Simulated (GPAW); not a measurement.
# CaSi2 (R-3m): the Si K absorption edge, part 3 of 3

What does one-electron theory with a core hole give for the Si K edge of CaSi2 (R-3m)?

GPAW 26.7.0; X-ray absorption from dipole matrix elements to empty bands, plane-wave PAW LDA.

So far. Step 6 (Spectrum with FCH, Si atom 2): Against the first run the r.m.s. difference is 3 %. The highest intensity below 16 eV goes from 4.3 eV (1.65) to 4.5 eV (1.67). Step 7 (Spectrum with HCH, Si atom 2): The scaled spectrum changes by 13 % r.m.s. A shift of +0.6 eV leaves 8 %. The highest intensity below 16 eV goes from 4.3 eV (1.65) to 5.0 eV (1.48).

**9. Spectrum with XCH, Si atom 2**

A smaller cell brings the holes closer; here they are 3.8 Å apart.

Changed against the first core-hole run: supercell atoms from 12 to 6; the field's mesh follows (3×3×3 to 6×6×6).

The input, xas.py:

```python
import numpy as np
from ase import Atoms
from ase.parallel import parprint, paropen
from gpaw import GPAW, PW, FermiDirac, Mixer, MixerDif, setup_paths
from gpaw.test import gen
setup_paths.insert(0, '.')
gen('Si', name='fch1s', xcname='LDA', corehole=(1, 0, 1), write_xml=True)
from gpaw.mpi import world
world.barrier()

atoms = Atoms('Ca2Si4',
    cell=[[-1.91913073, 3.32403194, 0],
     [1.91913073, 3.32403194, 0],
     [0, -2.21602129, -10.55702658]],
    scaled_positions=[[0, 0, 0],
     [0.5, 0.5, 0.5],
     [0.90158023, 0.90158023, 0.70474068],
     [0.40158023, 0.40158023, 0.20474068],
     [0.59841977, 0.59841977, 0.79525932],
     [0.09841978, 0.09841978, 0.29525932]],
    pbc=True)
atoms.calc = calc = GPAW(legacy_gpaw=True, mode=PW(430), xc='LDA', setups={2: 'fch1s'},
    kpts={'size': (6, 6, 6), 'gamma': True}, occupations=FermiDirac(0.1),
    charge=-1, mixer=Mixer(0.1, 5, 50), maxiter=150,
    convergence={'density': 0.0001}, txt='scf.txt')
energy = atoms.get_potential_energy() + calc.get_reference_energy()
ef = calc.get_fermi_level()
out = dict(energy=energy, fermi=ef, forces=atoms.get_forces().tolist())
parprint(f'all-electron energy {energy:.4f} eV, Fermi level {ef:.4f} eV')
ev = np.array([[calc.get_eigenvalues(k, s) for k in range(len(calc.get_ibz_k_points()))] for s in range(calc.get_number_of_spins())])
out['homo'], out['lumo'], out['counts'] = ev[ev < ef].max(), ev[ev > ef].min(), sorted(set((ev < ef).sum((0, 2)).tolist()))
out['filled'] = (ev[:, 0] < ef).sum(1).tolist()

from ase.units import Ha
from gpaw.xas import dipole_matrix_elements
nb = int(calc.get_number_of_electrons() / 2) + 83
top, nb = nb, nb + 8 + nb // 12
nscf = calc.fixed_density(kpts={'size': (8, 8, 8), 'gamma': True}, nbands=nb,
    convergence={'bands': top, 'eigenstates': 1e-5}, maxiter=60, txt='nscf.txt')
cell = atoms.cell.array
ops = [cell.T @ U.T @ np.linalg.inv(cell.T) for U in nscf.wfs.kd.symmetry.op_scc]
E = np.arange(-6, 34, 0.1)
fwhm = np.interp(E, [4, 25], [0.9, 3.5])
Y, X, zero, highest = 0, 0, 1e9, 1e9
for spin in range(nscf.get_number_of_spins()):
    wfs = nscf.wfs
    A = dipole_matrix_elements(wfs.setups[2])
    eps = np.zeros((wfs.kd.nibzkpts, nb))
    d = np.zeros((3, A.shape[1], wfs.kd.nibzkpts, nb), complex)
    for kpt in wfs.kpt_u:
        if kpt.s == spin and 2 in kpt.P_ani:
            eps[kpt.k] = kpt.eps_n * Ha
            d[:, :, kpt.k] = (kpt.weight * wfs.nspins / 2) ** 0.5 * np.inner(A, kpt.P_ani[2])
    world.sum(eps)
    world.sum(d)
    T = np.einsum('amkn,bmkn->abkn', d, d.conj()).real
    T = sum(np.einsum('ai,ijkn,bj->abkn', R, T, R) for R in ops) / len(ops)
    empty = eps > ef
    zero, highest = min(zero, eps[empty].min()), min(highest, eps[:, top - 1].min())
    lines = [(eps, T, empty)] if spin == 0 else lines + [(eps, T, empty)]
for eps, T, empty in lines:
    f = np.einsum('aakn->akn', T).reshape(3, -1)
    x = eps.ravel() - zero
    w = np.interp(x, E, fwhm) / 2.35482
    g = np.exp(-0.5 * ((E[:, None] - x) / w) ** 2) / (w * (2 * np.pi) ** 0.5)
    Y = Y + (f * empty.ravel()) @ g.T
    X = X + (f * ~empty.ravel()) @ g.T
out.update(E=E.round(2).tolist(), xas=Y.tolist(), xes=X.tolist(), zero=zero, valid=highest - zero, nk=len(eps), nb=nb)
for i in range(0, len(E), 10):
    parprint(f'{E[i]:7.2f}', *(f'{v:10.3e}' for v in Y[:, i]))
import json
with paropen('out.json', 'w') as f:
    json.dump(out, f)
```

Run with:

```
OMP_NUM_THREADS=1 mpirun -n 4 gpaw python xas.py
```

Numbers of over 12 decimals in the logs are rounded to 6 here.

Output:

```text
Input parameters:
  charge: -1
  convergence: {density: 0.0001}
  kpts: {gamma: True,
         size: (6, 6, 6)}
  maxiter: 150
  mixer: {backend: pulay,
          beta: 0.1,
          method: separate,
          nmaxold: 5,
          weight: 50}
  mode: {ecut: 430.0,
         name: pw}
  occupations: {fixmagmom: False,
                name: fermi-dirac,
                width: 0.1}
  setups: {2: fch1s}

Initialize ...

[...]
*p    :     0.468798
*d    :     0.000000
--------------------------------

Diagonalizing with gridspacing h=0.050

state   all-electron     PAW
-------------------------------
3s:      -0.832237    -0.832487
3p:      -0.531202    -0.531501
*d:                   -0.147046
*f:                   -0.019078
-------------------------------
all-electron energy -66555.4568 eV, Fermi level 5.7497 eV
[...]
32.00  3.142e-06  3.141e-06  3.252e-06
  33.00  3.091e-06  3.090e-06  3.405e-06
[key lines of the parts left out:]
Converged after 16 iterations.
Dipole moment: (-0.000000, 1.316888, -0.036800) |e|*Ang
Free energy:    -41.409591
Fermi level: 5.74968
```

Run time: 2.8 min. Hardware: 4 MPI ranks of Arm Neoverse V2, shared host; peak memory 0.57 GiB.

These settings depart from the first run's and aren't meant as converged.

Against the first run the r.m.s. difference is 8 %. The highest intensity below 16 eV goes from 4.3 eV (1.65) to 4.6 eV (1.63).

```csv
E (eV),first run,this run
-2.0,0.00,0.00
-0.5,0.09,0.09
1.0,0.86,0.89
2.5,1.10,1.12
4.0,1.59,1.43
5.5,1.44,1.54
7.0,1.22,1.24
8.5,0.92,0.99
10.0,0.97,0.88
11.5,0.79,0.67
13.0,0.80,0.84
14.5,0.89,0.79
16.0,0.85,0.95
17.5,0.91,0.90
19.0,0.77,0.71
20.5,0.76,0.77
22.0,0.79,0.83
23.5,0.77,0.83
25.0,0.79,0.83
26.5,0.81,0.78
28.0,0.71,0.67
```

**10. Reference energy of the supercell**

The cell, mesh and cutoff change for the next run, so it gets a reference energy of its own.

The input, scf.py:

```python
import numpy as np
from ase import Atoms
from ase.parallel import parprint, paropen
from gpaw import GPAW, PW, FermiDirac, Mixer, MixerDif, setup_paths
from gpaw.test import gen
setup_paths.insert(0, '.')
gen('Si', name='nch1s', xcname='LDA', corehole=(1, 0, 0), write_xml=True)
from gpaw.mpi import world
world.barrier()

atoms = Atoms('Ca4Si8',
    cell=[[0, -4.43204258, -5.27851329],
     [3.83826147, 2.21602129, -5.27851329],
     [3.83826147, -2.21602129, 5.27851329]],
    scaled_positions=[[0, 0, 0],
     [0.5, 0.5, 0],
     [0.5, 0, 0.5],
     [0, 0.5, 0.5],
     [0.80316045, 0.80316045, 0.19683955],
     [0.30316045, 0.30316045, 0.19683955],
     [0.30316045, 0.80316045, 0.69683955],
     [0.80316045, 0.30316045, 0.69683955],
     [0.19683955, 0.19683955, 0.80316045],
     [0.69683955, 0.69683955, 0.80316045],
     [0.69683955, 0.19683955, 0.30316045],
     [0.19683955, 0.69683955, 0.30316045]],
    pbc=True)
atoms.calc = calc = GPAW(legacy_gpaw=True, mode=PW(200), xc='LDA', setups={4: 'nch1s'},
    kpts={'size': (3, 3, 3), 'gamma': True}, occupations=FermiDirac(0.1),
    charge=0, mixer=Mixer(0.1, 5, 50), maxiter=150,
    convergence={'density': 0.0001}, txt='scf.txt')
energy = atoms.get_potential_energy() + calc.get_reference_energy()
ef = calc.get_fermi_level()
out = dict(energy=energy, fermi=ef, forces=atoms.get_forces().tolist())
parprint(f'all-electron energy {energy:.4f} eV, Fermi level {ef:.4f} eV')
ev = np.array([[calc.get_eigenvalues(k, s) for k in range(len(calc.get_ibz_k_points()))] for s in range(calc.get_number_of_spins())])
out['homo'], out['lumo'], out['counts'] = ev[ev < ef].max(), ev[ev > ef].min(), sorted(set((ev < ef).sum((0, 2)).tolist()))
out['filled'] = (ev[:, 0] < ef).sum(1).tolist()
import json
with paropen('out.json', 'w') as f:
    json.dump(out, f)
```

Run with:

```
OMP_NUM_THREADS=1 mpirun -n 4 gpaw python scf.py
```

Output:

```text
Input parameters:
  convergence: {density: 0.0001}
  kpts: {gamma: True,
         size: (3, 3, 3)}
  maxiter: 150
  mixer: {backend: pulay,
          beta: 0.1,
          method: separate,
          nmaxold: 5,
          weight: 50}
  mode: {ecut: 200.0,
         name: pw}
  occupations: {fixmagmom: False,
                name: fermi-dirac,
                width: 0.1}
  setups: {4: nch1s}

Initialize ...

[...]
3s(2) :    -0.399754     1.114161
*s    :     0.600246
3p(2) :    -0.152955     1.005401
*p    :     0.847045
*d    :     0.000000
--------------------------------

Diagonalizing with gridspacing h=0.050

state   all-electron     PAW
-------------------------------
3s:      -0.399754    -0.399911
3p:      -0.152955    -0.153089
*d:                    0.032715
*f:                    0.069217
-------------------------------
all-electron energy -136794.4937 eV, Fermi level 5.6261 eV
[key lines of the parts left out:]
Converged after 15 iterations.
Dipole moment: (0.000000, 0.000000, -0.000000) |e|*Ang
Free energy:    -59.190864
Fermi level: 5.62608
```

The job ended after 7.5 s (4 MPI ranks; peak memory 0.19 GiB; 30 s of CPU time).

The run finished; it serves as a test, and its numbers are not taken as the result.

**11. Spectrum with XCH, Si atom 2**

This attempt departs from the first core-hole run: cutoff (eV) to 200.

xas.py, as its differences from that of step 9:

```diff
@@ -10,15 +10,21 @@
 
-atoms = Atoms('Ca2Si4',
-    cell=[[-1.91913073, 3.32403194, 0],
-     [1.91913073, 3.32403194, 0],
-     [0, -2.21602129, -10.55702658]],
+atoms = Atoms('Ca4Si8',
+    cell=[[0, -4.43204258, -5.27851329],
+     [3.83826147, 2.21602129, -5.27851329],
+     [3.83826147, -2.21602129, 5.27851329]],
     scaled_positions=[[0, 0, 0],
-     [0.5, 0.5, 0.5],
-     [0.90158023, 0.90158023, 0.70474068],
-     [0.40158023, 0.40158023, 0.20474068],
-     [0.59841977, 0.59841977, 0.79525932],
-     [0.09841978, 0.09841978, 0.29525932]],
+     [0.5, 0.5, 0],
+     [0.5, 0, 0.5],
+     [0, 0.5, 0.5],
+     [0.80316045, 0.80316045, 0.19683955],
+     [0.30316045, 0.30316045, 0.19683955],
+     [0.30316045, 0.80316045, 0.69683955],
+     [0.80316045, 0.30316045, 0.69683955],
+     [0.19683955, 0.19683955, 0.80316045],
+     [0.69683955, 0.69683955, 0.80316045],
+     [0.69683955, 0.19683955, 0.30316045],
+     [0.19683955, 0.69683955, 0.30316045]],
     pbc=True)
-atoms.calc = calc = GPAW(legacy_gpaw=True, mode=PW(430), xc='LDA', setups={2: 'fch1s'},
-    kpts={'size': (6, 6, 6), 'gamma': True}, occupations=FermiDirac(0.1),
+atoms.calc = calc = GPAW(legacy_gpaw=True, mode=PW(200), xc='LDA', setups={4: 'fch1s'},
+    kpts={'size': (3, 3, 3), 'gamma': True}, occupations=FermiDirac(0.1),
     charge=-1, mixer=Mixer(0.1, 5, 50), maxiter=150,
@@ -35,5 +41,5 @@
 from gpaw.xas import dipole_matrix_elements
-nb = int(calc.get_number_of_electrons() / 2) + 83
+nb = int(calc.get_number_of_electrons() / 2) + 163
 top, nb = nb, nb + 8 + nb // 12
-nscf = calc.fixed_density(kpts={'size': (8, 8, 8), 'gamma': True}, nbands=nb,
+nscf = calc.fixed_density(kpts={'size': (3, 3, 3), 'gamma': True}, nbands=nb,
     convergence={'bands': top, 'eigenstates': 1e-5}, maxiter=60, txt='nscf.txt')
@@ -46,3 +52,3 @@
     wfs = nscf.wfs
-    A = dipole_matrix_elements(wfs.setups[2])
+    A = dipole_matrix_elements(wfs.setups[4])
     eps = np.zeros((wfs.kd.nibzkpts, nb))
@@ -50,5 +56,5 @@
     for kpt in wfs.kpt_u:
-        if kpt.s == spin and 2 in kpt.P_ani:
+        if kpt.s == spin and 4 in kpt.P_ani:
             eps[kpt.k] = kpt.eps_n * Ha
-            d[:, :, kpt.k] = (kpt.weight * wfs.nspins / 2) ** 0.5 * np.inner(A, kpt.P_ani[2])
+            d[:, :, kpt.k] = (kpt.weight * wfs.nspins / 2) ** 0.5 * np.inner(A, kpt.P_ani[4])
     world.sum(eps)
```

Run with:

```
OMP_NUM_THREADS=1 mpirun -n 4 gpaw python xas.py
```

Output:

```text
Input parameters:
  charge: -1
  convergence: {density: 0.0001}
  kpts: {gamma: True,
         size: (3, 3, 3)}
  maxiter: 150
  mixer: {backend: pulay,
          beta: 0.1,
          method: separate,
          nmaxold: 5,
          weight: 50}
  mode: {ecut: 200.0,
         name: pw}
  occupations: {fixmagmom: False,
                name: fermi-dirac,
                width: 0.1}
  setups: {4: fch1s}

Initialize ...

[...]
*p    :     0.468798
*d    :     0.000000
--------------------------------

Diagonalizing with gridspacing h=0.050

state   all-electron     PAW
-------------------------------
3s:      -0.832237    -0.832487
3p:      -0.531202    -0.531501
*d:                   -0.147046
*f:                   -0.019078
-------------------------------
all-electron energy -134951.3618 eV, Fermi level 5.7332 eV
[...]
32.00  3.220e-06  3.189e-06  3.681e-06
  33.00  3.245e-06  3.152e-06  3.574e-06
[key lines of the parts left out:]
Converged after 17 iterations.
Dipole moment: (-0.000000, -0.000000, 0.405436) |e|*Ang
Free energy:    -69.680090
Fermi level: 5.73321
```

Wall time 46 s (4 MPI ranks); peak memory 0.22 GiB; 3 min of CPU time.

The run finished. A setting was moved off its sound value on purpose, so it serves as a test and not as the result.

The fault put into the input: the cutoff is far too low.

This run also has another mesh (3×3×3 against 4×4×4), so the 13 % r.m.s. difference can't be laid on the changed setting alone. The highest intensity below 16 eV goes from 4.3 eV (1.65) to 5.8 eV (1.69).

```csv
E (eV),first run,this run
-2.0,0.00,0.00
-0.5,0.09,0.10
1.0,0.86,0.91
2.5,1.10,1.37
4.0,1.59,1.14
5.5,1.44,1.63
7.0,1.22,1.20
8.5,0.92,0.90
10.0,0.97,1.07
11.5,0.79,0.75
13.0,0.80,0.70
14.5,0.89,0.99
16.0,0.85,0.84
17.5,0.91,0.82
19.0,0.77,0.83
20.5,0.76,0.79
22.0,0.79,0.74
23.5,0.77,0.74
25.0,0.79,0.80
26.5,0.81,0.85
28.0,0.71,0.75
```

**12. With and without the hole**

Both curves are counted from their own zero, so only the shift of weight within the empty states shows.

```csv
E (eV),no hole,XCH
-2.0,0.00,0.00
-1.0,0.00,0.00
0.0,0.18,0.46
1.0,0.45,0.86
2.0,0.87,1.18
3.0,0.80,1.09
4.0,0.96,1.59
5.0,1.26,1.51
6.0,1.37,1.39
7.0,1.34,1.22
8.0,1.37,0.94
9.0,1.12,0.95
10.0,1.04,0.97
11.0,1.05,0.86
12.0,0.98,0.75
13.0,0.86,0.80
14.0,0.95,0.90
15.0,1.04,0.86
16.0,0.95,0.85
17.0,0.96,0.92
18.0,1.04,0.87
19.0,0.98,0.77
20.0,0.88,0.75
21.0,0.87,0.78
22.0,0.89,0.79
23.0,0.89,0.77
24.0,0.88,0.77
25.0,0.89,0.79
26.0,0.94,0.81
27.0,0.98,0.78
28.0,0.94,0.71
```

With each curve scaled to its own mean, the area from −2 to 6 eV with the hole is 7.4 against 5.2, and the centre of weight from −1 to 20 eV moves by -1.1 eV: the hole pulls the absorber's empty states down.

**13. Outcome**

| Quantity | Value |
| --- | --- |
| absorber and edge | Si K, atom 2 of the ground-state input (counted from 1) |
| surroundings | 3 Si at 2.41 Å (pyramidal, site symmetry 3m) |
| highest intensity below 16 eV | 4.3 eV above the zero, height 1.65 |
| photon energy of the zero, with the added terms | 1828.3 eV (raw 1843.1 eV; LDA puts this hole about 8 eV below PBE, itself good to a few eV) |

**Reading.** The Si K edge of atom 2, with 3 Si at 2.41 Å (pyramidal, site symmetry 3m), has its highest intensity of the first 16 eV at 4.3 eV above the zero, near 1833 eV in photon energy (LDA puts this hole about 8 eV below PBE, itself good to a few eV), 1.7 times the mean level of the first 20 eV (Gaussian full width 0.9 eV up to 4 eV, rising linearly to 3.5 eV at 25 eV). With each curve scaled to its own mean, the area from −2 to 6 eV with the hole is 7.4 against 5.2, and the centre of weight from −1 to 20 eV moves by -1.1 eV: the hole pulls the absorber's empty states down. Changing the core hole to FCH alters the shape by 3 % r.m.s., so the result is insensitive to this choice. Changing the core hole from full to half alters the shape by 13 % r.m.s., a modest effect on the whole. A cell with holes 3.8 Å apart changes the curve by 8 % r.m.s. (8 % after the best shift). At the Si K edge of atom 2 polarisation matters most near 5.6 eV, where the curves differ by 1.0 on this scale. The mesh is coarse (0.26 Å⁻¹ between points), so small maxima may be mesh ripples. The structure is a computed Materials Project entry and may be a hypothetical form.

[Banner, clock and machine lines of the logs are left out without a mark of their own.]

[Logs are printed without paths, hosts, clocks, repeated set-up lines and the standing remarks that a program may print on its own settings, such as how far it seeks lower states.]

[Hosts, paths, dates, database ids (printed as entryN), source tags and the programs' standing remarks are cut or masked in the printed files.]

[Lists of maxima count a maximum above −3 eV only where it reaches 4 % of the highest in the window and stands out from its surroundings by 2 % of it (1.5 % where it reaches 55 %); shoulders and weaker maxima are passed over, and of the rest the first, up to two pre-edge ones and the few strongest are named.]
